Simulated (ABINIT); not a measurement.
Two runs on WS2 (Tungstenite).

```xyz
3
Lattice="1.5790 0.9116 6.1633 -1.5790 0.9116 6.1633 0.0000 -1.8233 6.1633" Properties=species:S:1:pos:R:3 pbc="T T T"
W     0.0000    0.0000    0.0000
S     0.0000    0.0000    4.6170
S     0.0000    0.0000    7.7473
```

The cell and positions come from the Crystallography Open Database and are kept as given unless a step says otherwise. Spin-orbit coupling is left out unless a run names it.

The first (ABINIT, G0W0 on LDA, norm-conserving files, 4×4×4 mesh, 62 bands, screening to 106.1 eV, Godby-Needs plasmon pole) moved the gap on the mesh from 1.30 eV to 1.84 eV.

Q: What gap does the second give (ABINIT, evGW0 on LDA, norm-conserving files, 4×4×4 mesh, 62 bands, screening to 106.1 eV, Godby-Needs plasmon pole, carried to self-consistency)?

1.90 eV, that is +0.06 eV from the first. Updating the levels in G widens the gap a little.

A denser mesh or path gives a starting gap of 0.94 eV: the GW mesh misses a band edge, so its gaps are not the fundamental one.

The many-body steps are scalar-relativistic: spin-orbit coupling is not in them.

Wall times in the study that this comes from, which may hold more runs than are used here (ABINIT, LDA, WS2, 3 atoms, cutoff 29 Ha), all on 4 MPI ranks of Intel Xeon at 2.80GHz (Skylake/Cascade Lake), shared host:

| run | k-mesh | bands | screening cutoff | frequencies | runs | wall time |
| --- | --- | --- | --- | --- | --- | --- |
| SCF | 8×8×8 | – | – | – | 1 | 2.9 min |
| bands | – | – | – | – | 1 | 68 s |
| states at fixed density | 4×4×4 | 68 | – | – | 1 | 78 s |
| screening | 4×4×4 | 62 | 3.9 Ha | plasmon pole | 1 | 4.4 min |
| G0W0 self-energy | 4×4×4 | 62 | 3.9 Ha | plasmon pole | 1 | 32 s |
| evGW0 self-energy, one cycle | 4×4×4 | 62 | 3.9 Ha | plasmon pole | 4 | 9.6 min to 2.7 h each |

Each time is that of one step. Some steps read the files of earlier runs, which need not all be listed here.

[Paths, hosts, dates, memory and timing lines, banners, echoed tables and standing remarks are left out of the program output.]

[Logs are printed without paths, hosts, clocks, repeated set-up lines and the standing remarks that a program may print on its own settings, such as how far it seeks lower states.]

[Runs of the session that timed out or met a known fault of the program may be left out.]

[Hosts, paths, dates, database ids (printed as entryN), source tags and the programs' standing remarks are cut or masked in the printed files.]

[G0W0 gaps are taken among the corrected bands and points alone; a level outside them can change the order at an edge.]

[Where the unnamed code stands beside ABINIT at settings called matched, ABINIT's density can come from a denser mesh and the files from another edition; pairs whose starting gaps differed by over 0.03 eV were left out, so agreement reads better than it is.]
